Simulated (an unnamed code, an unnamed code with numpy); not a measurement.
# AgBr: photoexcited carriers and the lattice, part 2 of 2

Aim: how do the phonons, stress and gap of AgBr respond when electrons are lifted over the gap? The cell was relaxed beforehand at this level; its volume lies 2.3 % over that of the starting entry.

unnamed code; DFT PBEsol+D3(BJ), scalar-relativistic, plane waves, PAW.

So far, gap on the ground-state mesh (eV): step 2 (tighter thresholds) 0.518; step 3 (ground state, excited electrons 0 e/cell) 0.518.

The database entry behind the starting cell lists a pressure of 9.0 GPa, so it need not match the best structure at ambient conditions.

## (4) Phonons, excited electrons 0 e/cell

Small displacements give forces, and their differences give the force constants; the supercell sets the range that they can have.

Contents of input.yaml:

```yaml
crystal:
  lattice:
    - [3.9483499046, 0.0, -0.0855960683]
    - [0.0, 3.9214056646, 0.0]
    - [-0.8239960444, 0.0, 5.4611432965]
  atoms:
    - { symbol: Ag, position: [0.1486847904, 0.25, 0.1912493588] }
    - { symbol: Ag, position: [0.8513152096, 0.75, 0.8087506412] }
    - { symbol: Br, position: [0.31531381, 0.25, 0.7231484553] }
    - { symbol: Br, position: [0.68468619, 0.75, 0.2768515447] }
kpoints:
  mp_grid: { grid: [10, 10, 6] }
hamiltonian:
  xc: pbesol
  dispersion: d3bj
scf:
  occupations: { method: fermi_dirac, width: 0.1 }
  n_extra_bands: 10
output:
  eigenvalues: true
phonons:
  method: fd
  supercell: [1, 1, 1]
```

The run is started by

```bash
> dft run input.yaml --threads 4 --pin off --max-ram 8192MiB --backend cpu --events-out ev --progress --plain --runs-dir out
```

Numbers of over 12 decimals in the logs are rounded to 6 here.

What it wrote:

```text
[...]
Crystal: 4 atoms, lattice volume = 84.279 Å³
Basis set: ecut = 420 eV, 1665 PW (Γ), exchange–correlation on 54×54×80 points (8 copies of the dense FFT grid, shifted against one another)
Bands: 36, of which v1, the nominal top of the filled ones, is band 26 counted from 1 (25 counted from 0)
Symmetry: 4 space group operations
k-points: 192 of 600
[...]
SCF iter   1: F=—  HF=-20519.871137 eV  |F-HF|=—  |Δ(HF+E_count)|=         —  Δρ=6.43e-3  dr2=3.44e-2  ethr=1.77e-3  ⟨swp⟩=6.7  Hψ=30139  notcnv=0  defer=199
[...]
SCF iter   9: F=-20519.861789 eV  HF=-20519.861789 eV  |F-HF|=3.64e-12  |Δ(HF+E_count)|=  2.91e-11  Δρ=4.66e-8  dr2=2.38e-12  ethr=1.00e-12  ⟨swp⟩=10.6  Hψ=30079  notcnv=0
SCF 1 converged in 9 iterations: F = -20519.861789 eV  dr2 = 2.38e-12
[...]
Symmetry: 2 space group operations
k-points: 192 of 600 (time reversal used)
[...]
SCF iter   7: F=-20519.861784 eV  HF=-20519.861784 eV  |F-HF|=3.64e-12  |Δ(HF+E_count)|=  3.64e-12  Δρ=6.74e-8  dr2=3.29e-12  ethr=1.00e-12  ⟨swp⟩=6.6  Hψ=29358  notcnv=0
SCF 2 converged in 7 iterations: F = -20519.861784 eV  dr2 = 3.29e-12
[...]
SCF iter   4: F=-20519.861782 eV  HF=-20519.861782 eV  |F-HF|=0.00e0  |Δ(HF+E_count)|=  7.28e-12  Δρ=1.37e-7  dr2=2.78e-12  ethr=1.00e-12  ⟨swp⟩=5.9  Hψ=27090  notcnv=0
SCF 3 converged in 4 iterations: F = -20519.861782 eV  dr2 = 2.78e-12
[...]
Symmetry: 1 space group operations
k-points: 304 of 600 (time reversal used)
[...]
SCF iter   8: F=-20519.861784 eV  HF=-20519.861784 eV  |F-HF|=3.64e-12  |Δ(HF+E_count)|=    0.00e0  Δρ=2.53e-8  dr2=4.56e-13  ethr=1.00e-12  ⟨swp⟩=5.8  Hψ=41499  notcnv=0
SCF 4 converged in 8 iterations: F = -20519.861784 eV  dr2 = 4.56e-13
[...]
SCF iter   4: F=-20519.861782 eV  HF=-20519.861782 eV  |F-HF|=0.00e0  |Δ(HF+E_count)|=    0.00e0  Δρ=2.28e-8  dr2=4.15e-13  ethr=1.00e-12  ⟨swp⟩=6.0  Hψ=46121  notcnv=0
SCF 5 converged in 4 iterations: F = -20519.861782 eV  dr2 = 4.15e-13
[...]
SCF iter   7: F=-20519.861780 eV  HF=-20519.861780 eV  |F-HF|=0.00e0  |Δ(HF+E_count)|=  7.28e-12  Δρ=3.46e-8  dr2=1.41e-12  ethr=1.00e-12  ⟨swp⟩=5.0  Hψ=30466  notcnv=0
SCF 6 converged in 7 iterations: F = -20519.861780 eV  dr2 = 1.41e-12
[...]
SCF iter   4: F=-20519.861781 eV  HF=-20519.861781 eV  |F-HF|=3.64e-12  |Δ(HF+E_count)|=    0.00e0  Δρ=2.35e-8  dr2=4.80e-13  ethr=1.00e-12  ⟨swp⟩=6.0  Hψ=27628  notcnv=0
SCF 7 converged in 4 iterations: F = -20519.861781 eV  dr2 = 4.80e-13
[...]
SCF iter   7: F=-20519.861778 eV  HF=-20519.861778 eV  |F-HF|=0.00e0  |Δ(HF+E_count)|=  3.64e-12  Δρ=6.27e-8  dr2=3.23e-12  ethr=1.00e-12  ⟨swp⟩=5.9  Hψ=49305  notcnv=0
SCF 8 converged in 7 iterations: F = -20519.861778 eV  dr2 = 3.23e-12
[...]
SCF iter   4: F=-20519.861781 eV  HF=-20519.861781 eV  |F-HF|=3.64e-12  |Δ(HF+E_count)|=    0.00e0  Δρ=2.02e-8  dr2=3.38e-13  ethr=1.00e-12  ⟨swp⟩=6.0  Hψ=43773  notcnv=0
SCF 9 converged in 4 iterations: F = -20519.861781 eV  dr2 = 3.38e-13
SCF converged after 9 iterations
Free energy (F): -20519.861789 eV
[...]
Internal energy: -20519.860444 eV  (E = F + TS)
E sigma→0 (E₀):  -20519.861117 eV
Entropy (-TS):   -0.001345 eV (-0.336 meV/atom)
Fermi energy:    10.250987 eV
[...]
--- Forces (eV/Å), atoms counted from 1 ---
  atom   1  Ag     0.00023131     0.00000000     0.00046478
  atom   2  Ag    -0.00023131    -0.00000000    -0.00046478
  atom   3  Br    -0.00031033    -0.00000000    -0.00091963
  atom   4  Br     0.00031033     0.00000000     0.00091963
  max |Σ_I F_I| component: 1.08e-19 eV/Å
--- Band table (eV; the first three rows and the last of 192) ---
  k-point 0: bands = [... 22 lower, 7.9248, 7.9342, 8.4258, 8.4798, 10.2934, 12.0929, 16.6267, 18.0062, ... 6 higher]
  k-point 1: bands = [... 22 lower, 7.7829, 7.9617, 8.4841, 8.4928, 10.8909, 12.3182, 16.6656, 17.7501, ... 6 higher]
  k-point 2: bands = [... 22 lower, 7.6133, 7.9410, 8.4824, 8.4988, 12.1576, 12.8642, 16.5830, 16.8302, ... 6 higher]
  k-point 191: bands = [... 22 lower, 7.6032, 7.6032, 8.4251, 8.4251, 13.2269, 13.2269, 16.7171, 16.7171, ... 6 higher]
--- Phonons: 8 displaced members + reference (amplitude 0.0025 Å, Σ member SCF iterations 45) ---
  symmetry images taken by strict's conditions (phonons.symmetry_images: auto; settled by no image being taken that strict refuses)
  ASR residual: 1.569e-4 → 0.000e0 eV/Å²; symmetrization residual: 1.061e-4 eV/Å²
  pairwise dispersion correction: d3bj (s6 = 1.0, s8 = 2.9491, a1 = 0.4466, a2_bohr = 6.1742), with the weights of each atom's references fixed at the reference crystal's, and the forces and stress that the weights' published response gives there kept as a pressure on the atom's counted neighbours (hamiltonian.dispersion)
  largest component of a force at the reference: 9.2e-4 eV/Å
  ASR residual per site (eV/Å²): 1.57e-4 1.57e-4 7.52e-5 7.52e-5
  Γ frequencies (cm⁻¹): 0.00 0.00 0.00 48.69 52.13 66.44 66.79 87.92 120.42 123.32 130.44 155.26
  density of states and harmonic sums: on the 16×16×12 q-mesh, interpolated from the force constants of a 1×1×1 supercell (no non-analytic term)
  largest difference from the sums on the solved wave vectors: F 6.12e-1 eV, S 8.22e-4 and C_V 2.09e-4 eV/K
  zero-point energy: 0.058512 eV/cell   skipped modes (ω ≤ 0): 545, of them read as no rigid motion or as one in doubt: 542 (5.680e-1 modes/cell left out, lowest -45.92 cm⁻¹)   left out of the sums: 4.74e-2 of the cell's modes: C_V's classical limit lies that fraction below 3 k_B per atom; for a crystal, a wire or a layer, F and S can be off by more, and a phonons.interpolated_qmesh denser along its periods is the remedy for the sampling
```

Elapsed: 98 s, on 4 threads of Arm Neoverse V2, shared host; peak memory 1 GiB.

Numbers from this step:

```yaml
point_group: 2/m
```

## (5) Self-consistent run, excited carriers

Edit input.yaml of step 4 so:

```diff
@@ -16,8 +16,8 @@
 scf:
-  occupations: { method: fermi_dirac, width: 0.1 }
+  occupations: { method: fermi_dirac, width: 0.1, conduction_electrons: 0.08 }
   n_extra_bands: 10
 output:
+  forces: true
+  stress: true
   eigenvalues: true
-phonons:
-  method: fd
-  supercell: [1, 1, 1]
+  populations: true
```

What it wrote:

```text
[...]
Crystal: 4 atoms, lattice volume = 84.279 Å³
Basis set: ecut = 420 eV, 1665 PW (Γ), exchange–correlation on 54×54×80 points (8 copies of the dense FFT grid, shifted against one another)
Bands: 37, of which v1, the nominal top of the filled ones, is band 26 counted from 1 (25 counted from 0)
Symmetry: 4 space group operations
[...]
k-points: 192 of 600
[...]
k-point 2: bands = [... 22 lower, 7.5971, 7.9267, 8.4654, 8.4807, 12.1486, 12.8562, 16.5747, 16.8217, ... 7 higher]
  k-point 191: bands = [... 22 lower, 7.5833, 7.5833, 8.4070, 8.4070, 13.2172, 13.2172, 16.7110, 16.7110, ... 7 higher]
--- Löwdin populations: 4 sites ---
  site symbol       q [e]
     0     Ag     18.5130
     1     Ag     18.5130
     2     Br      7.3676
     3     Br      7.3676
  spilling = 0.004590 (of n_electrons = 52.000000)
[key lines of the parts left out:]
SCF converged after 9 iterations
Free energy (F): -20519.769534 eV
Fermi energy:    10.649049 (holes 9.815506, electrons 11.482591) eV
P = ⅓ Tr σ = 0.2048 GPa (2.048 kbar)
```

It took 8.4 s on 4 threads; peak memory 0.65 GiB; 33 s of CPU time.

## (6) Phonons, excited electrons 0.08 e/cell

Edit input.yaml of step 5 so:

```diff
@@ -19,5 +19,5 @@
 output:
-  forces: true
-  stress: true
   eigenvalues: true
-  populations: true
+phonons:
+  method: fd
+  supercell: [1, 1, 1]
```

What it wrote:

```text
[...]
Crystal: 4 atoms, lattice volume = 84.279 Å³
Basis set: ecut = 420 eV, 1665 PW (Γ), exchange–correlation on 54×54×80 points (8 copies of the dense FFT grid, shifted against one another)
Bands: 37, of which v1, the nominal top of the filled ones, is band 26 counted from 1 (25 counted from 0)
Symmetry: 4 space group operations
k-points: 192 of 600
[...]
k-point 2: bands = [... 22 lower, 7.5971, 7.9267, 8.4654, 8.4807, 12.1486, 12.8562, 16.5747, 16.8216, ... 7 higher]
  k-point 191: bands = [... 22 lower, 7.5833, 7.5833, 8.4071, 8.4071, 13.2172, 13.2172, 16.7110, 16.7110, ... 7 higher]
[...]
ASR residual: 1.184e-4 → 0.000e0 eV/Å²; symmetrization residual: 8.719e-5 eV/Å²
[...]
largest component of a force at the reference: 3.7e-2 eV/Å
  ASR residual per site (eV/Å²): 1.18e-4 1.18e-4 4.41e-5 4.41e-5
[...]
[key lines of the parts left out:]
SCF converged after 12 iterations
Free energy (F): -20519.769534 eV
Fermi energy:    10.649038 (holes 9.815503, electrons 11.482573) eV
```

Wall time 1.7 min (4 threads); peak memory 1 GiB; 6.6 min of CPU time.

## (7) Self-consistent run, excited carriers

Edit input.yaml of step 6 so:

```diff
@@ -16,8 +16,8 @@
 scf:
-  occupations: { method: fermi_dirac, width: 0.1, conduction_electrons: 0.08 }
+  occupations: { method: fermi_dirac, width: 0.1, conduction_electrons: 0.24 }
   n_extra_bands: 10
 output:
+  forces: true
+  stress: true
   eigenvalues: true
-phonons:
-  method: fd
-  supercell: [1, 1, 1]
+  populations: true
```

What it wrote:

```text
[...]
Crystal: 4 atoms, lattice volume = 84.279 Å³
Basis set: ecut = 420 eV, 1665 PW (Γ), exchange–correlation on 54×54×80 points (8 copies of the dense FFT grid, shifted against one another)
Bands: 37, of which v1, the nominal top of the filled ones, is band 26 counted from 1 (25 counted from 0)
Symmetry: 4 space group operations
[...]
k-points: 192 of 600
[...]
k-point 2: bands = [... 22 lower, 7.5671, 7.8962, 8.4324, 8.4466, 12.1288, 12.8425, 16.5602, 16.8092, ... 7 higher]
  k-point 191: bands = [... 22 lower, 7.5516, 7.5516, 8.3740, 8.3740, 13.1991, 13.1991, 16.7015, 16.7015, ... 7 higher]
--- Löwdin populations: 4 sites ---
  site symbol       q [e]
     0     Ag     18.5369
     1     Ag     18.5369
     2     Br      7.3427
     3     Br      7.3427
  spilling = 0.004631 (of n_electrons = 52.000000)
[key lines of the parts left out:]
SCF converged after 9 iterations
Free energy (F): -20519.433239 eV
Fermi energy:    10.831981 (holes 9.640411, electrons 12.023551) eV
P = ⅓ Tr σ = 0.4335 GPa (4.335 kbar)
```

The job ended after 8.6 s (4 threads; peak memory 0.65 GiB).

Forces of up to 0.11 eV/Å remain, so this geometry is not at rest at this level.

## (8) Phonons, excited electrons 0.24 e/cell

Edit input.yaml of step 7 so:

```diff
@@ -19,5 +19,5 @@
 output:
-  forces: true
-  stress: true
   eigenvalues: true
-  populations: true
+phonons:
+  method: fd
+  supercell: [1, 1, 1]
```

What it wrote:

```text
[...]
Crystal: 4 atoms, lattice volume = 84.279 Å³
Basis set: ecut = 420 eV, 1665 PW (Γ), exchange–correlation on 54×54×80 points (8 copies of the dense FFT grid, shifted against one another)
Bands: 37, of which v1, the nominal top of the filled ones, is band 26 counted from 1 (25 counted from 0)
Symmetry: 4 space group operations
k-points: 192 of 600
[...]
k-point 2: bands = [... 22 lower, 7.5671, 7.8962, 8.4324, 8.4466, 12.1288, 12.8425, 16.5602, 16.8092, ... 7 higher]
  k-point 191: bands = [... 22 lower, 7.5517, 7.5517, 8.3741, 8.3741, 13.1991, 13.1991, 16.7015, 16.7015, ... 7 higher]
[...]
ASR residual: 1.239e-4 → 0.000e0 eV/Å²; symmetrization residual: 7.347e-5 eV/Å²
[...]
largest component of a force at the reference: 1.0e-1 eV/Å
  ASR residual per site (eV/Å²): 1.24e-4 1.24e-4 9.21e-5 9.21e-5
[...]
[key lines of the parts left out:]
SCF converged after 12 iterations
Free energy (F): -20519.433239 eV
Fermi energy:    10.831970 (holes 9.640404, electrons 12.023536) eV
```

It took 1.7 min on 4 threads; peak memory 1 GiB.

## (9) Self-consistent run, excited carriers

Edit input.yaml of step 8 so:

```diff
@@ -16,8 +16,8 @@
 scf:
-  occupations: { method: fermi_dirac, width: 0.1, conduction_electrons: 0.24 }
+  occupations: { method: fermi_dirac, width: 0.1, conduction_electrons: 0.6 }
   n_extra_bands: 10
 output:
+  forces: true
+  stress: true
   eigenvalues: true
-phonons:
-  method: fd
-  supercell: [1, 1, 1]
+  populations: true
```

What it wrote:

```text
[...]
Crystal: 4 atoms, lattice volume = 84.279 Å³
Basis set: ecut = 420 eV, 1665 PW (Γ), exchange–correlation on 54×54×80 points (8 copies of the dense FFT grid, shifted against one another)
Bands: 37, of which v1, the nominal top of the filled ones, is band 26 counted from 1 (25 counted from 0)
Symmetry: 4 space group operations
[...]
k-points: 192 of 600
[...]
k-point 2: bands = [... 22 lower, 7.4994, 7.8277, 8.3577, 8.3682, 12.0865, 12.8108, 16.5293, 16.7810, ... 7 higher]
  k-point 191: bands = [... 22 lower, 7.4807, 7.4807, 8.2995, 8.2995, 13.1603, 13.1603, 16.6831, 16.6831, ... 7 higher]
--- Löwdin populations: 4 sites ---
  site symbol       q [e]
     0     Ag     18.5850
     1     Ag     18.5850
     2     Br      7.2848
     3     Br      7.2848
  spilling = 0.005008 (of n_electrons = 52.000000)
[key lines of the parts left out:]
SCF converged after 9 iterations
Free energy (F): -20518.448348 eV
Fermi energy:    10.912978 (holes 9.399474, electrons 12.426483) eV
P = ⅓ Tr σ = 1.0064 GPa (10.064 kbar)
```

Wall time 8.3 s (4 threads); peak memory 0.65 GiB; 32 s of CPU time.

## (10) Phonons, excited electrons 0.6 e/cell

Edit input.yaml of step 9 so:

```diff
@@ -19,5 +19,5 @@
 output:
-  forces: true
-  stress: true
   eigenvalues: true
-  populations: true
+phonons:
+  method: fd
+  supercell: [1, 1, 1]
```

What it wrote:

```text
[...]
Crystal: 4 atoms, lattice volume = 84.279 Å³
Basis set: ecut = 420 eV, 1665 PW (Γ), exchange–correlation on 54×54×80 points (8 copies of the dense FFT grid, shifted against one another)
Bands: 37, of which v1, the nominal top of the filled ones, is band 26 counted from 1 (25 counted from 0)
Symmetry: 4 space group operations
k-points: 192 of 600
[...]
k-point 2: bands = [... 22 lower, 7.4994, 7.8277, 8.3577, 8.3682, 12.0865, 12.8108, 16.5293, 16.7810, ... 7 higher]
  k-point 191: bands = [... 22 lower, 7.4808, 7.4808, 8.2995, 8.2995, 13.1603, 13.1603, 16.6831, 16.6831, ... 7 higher]
[...]
ASR residual: 6.099e-5 → 0.000e0 eV/Å²; symmetrization residual: 7.757e-5 eV/Å²
[...]
largest component of a force at the reference: 2.4e-1 eV/Å
  ASR residual per site (eV/Å²): 6.10e-5 6.10e-5 5.69e-5 5.69e-5
[...]
[key lines of the parts left out:]
SCF converged after 12 iterations
Free energy (F): -20518.448348 eV
Fermi energy:    10.912964 (holes 9.399462, electrons 12.426466) eV
```

Run time: 1.7 min. Hardware: 4 threads; peak memory 1 GiB.

## (11) The series

This step: DFT PBEsol+D3(BJ), scalar-relativistic, plane waves, PAW (unnamed code with numpy post-processing).

At the cell of the ground state; adiabatic phonons, no LO-TO term. Series, by row:

| x electrons a cell held in the conduction bands (e/cell) | carriers (cm^-3) | pressure change (GPa) | gap between the band sets (eV) | Fermi level - valence top (eV) | largest force component (eV/Å) | highest Γ mode (cm⁻¹) | lowest optical Γ mode (cm⁻¹) | lowest mode off Γ (cm⁻¹) |
| --- | --- | --- | --- | --- | --- | --- | --- | --- |
| 0 | 0 | 0.003 | 0.518 | - | 9.00e-4 | 155.3 | 48.7 | - |
| 0.08 | 9.49e20 | 0.208 | 0.5319 | - | 0.0372 | 153.6 | 46.7 | - |
| 0.24 | 2.85e21 | 0.437 | 0.5605 | - | 0.1039 | 149.8 | 41.6 | - |
| 0.6 | 7.12e21 | 1.01 | 0.6272 | - | 0.2357 | 139.6 | 30.2 | - |

The frequency by x electrons a cell held in the conduction bands:

| x electrons a cell held in the conduction bands (e/cell) | highest Γ mode (cm⁻¹) | lowest optical Γ mode (cm⁻¹) |
| --- | --- | --- |
| 0.000 | 155 | 48.7 |
| 0.080 | 154 | 46.7 |
| 0.240 | 150 | 41.6 |
| 0.600 | 140 | 30.2 |

## (12) Outcome

```
x electrons a cell held in the conduction bands (e/cell), first and last : 0 and 0.6
carriers (cm^-3), first and last                                         : 0 and 7.12e21
pressure change (GPa), first and last                                    : 0.003 and 1.01
gap between the band sets (eV), first and last                           : 0.518 and 0.6272
largest force component (eV/Å), first and last                           : 9.00e-4 and 0.2357
highest Γ mode (cm⁻¹), first and last                                    : 155.3 and 139.6
lowest optical Γ mode (cm⁻¹), first and last                             : 48.7 and 30.2
```

With 0.6 excited electrons a cell the highest zone-centre frequency falls by 10.1 %. The highest zone-centre frequency goes from 155 to 140 cm⁻¹ at the last point. At the last point the carriers raise the mean pressure on the clamped cell by 1.0 GPa. Frequencies are ranked by size, not followed by pattern, so where modes cross a single mode can soften far more than these figures show. In the members of the series only the zone centre was solved for the phonons. The ions stay at their ground-state places. The gap column is the Kohn–Sham value and leaves out the change in screened exchange among the carriers. Electrons and holes keep separate Fermi levels, as after a light pulse and before recombination. Spin–orbit coupling is left out, which can shift and split bands of the heavier elements. In the phonons the dispersion term enters with its coefficients frozen at the resting geometry.

[Launcher and loader lines and one remark on files are left out of these logs.]

[Logs are printed without paths, hosts, clocks, repeated set-up lines and the standing remarks that a program may print on its own settings, such as how far it seeks lower states.]

[Hosts, paths, dates, database ids (printed as entryN), source tags and the programs' standing remarks are cut or masked in the printed files.]
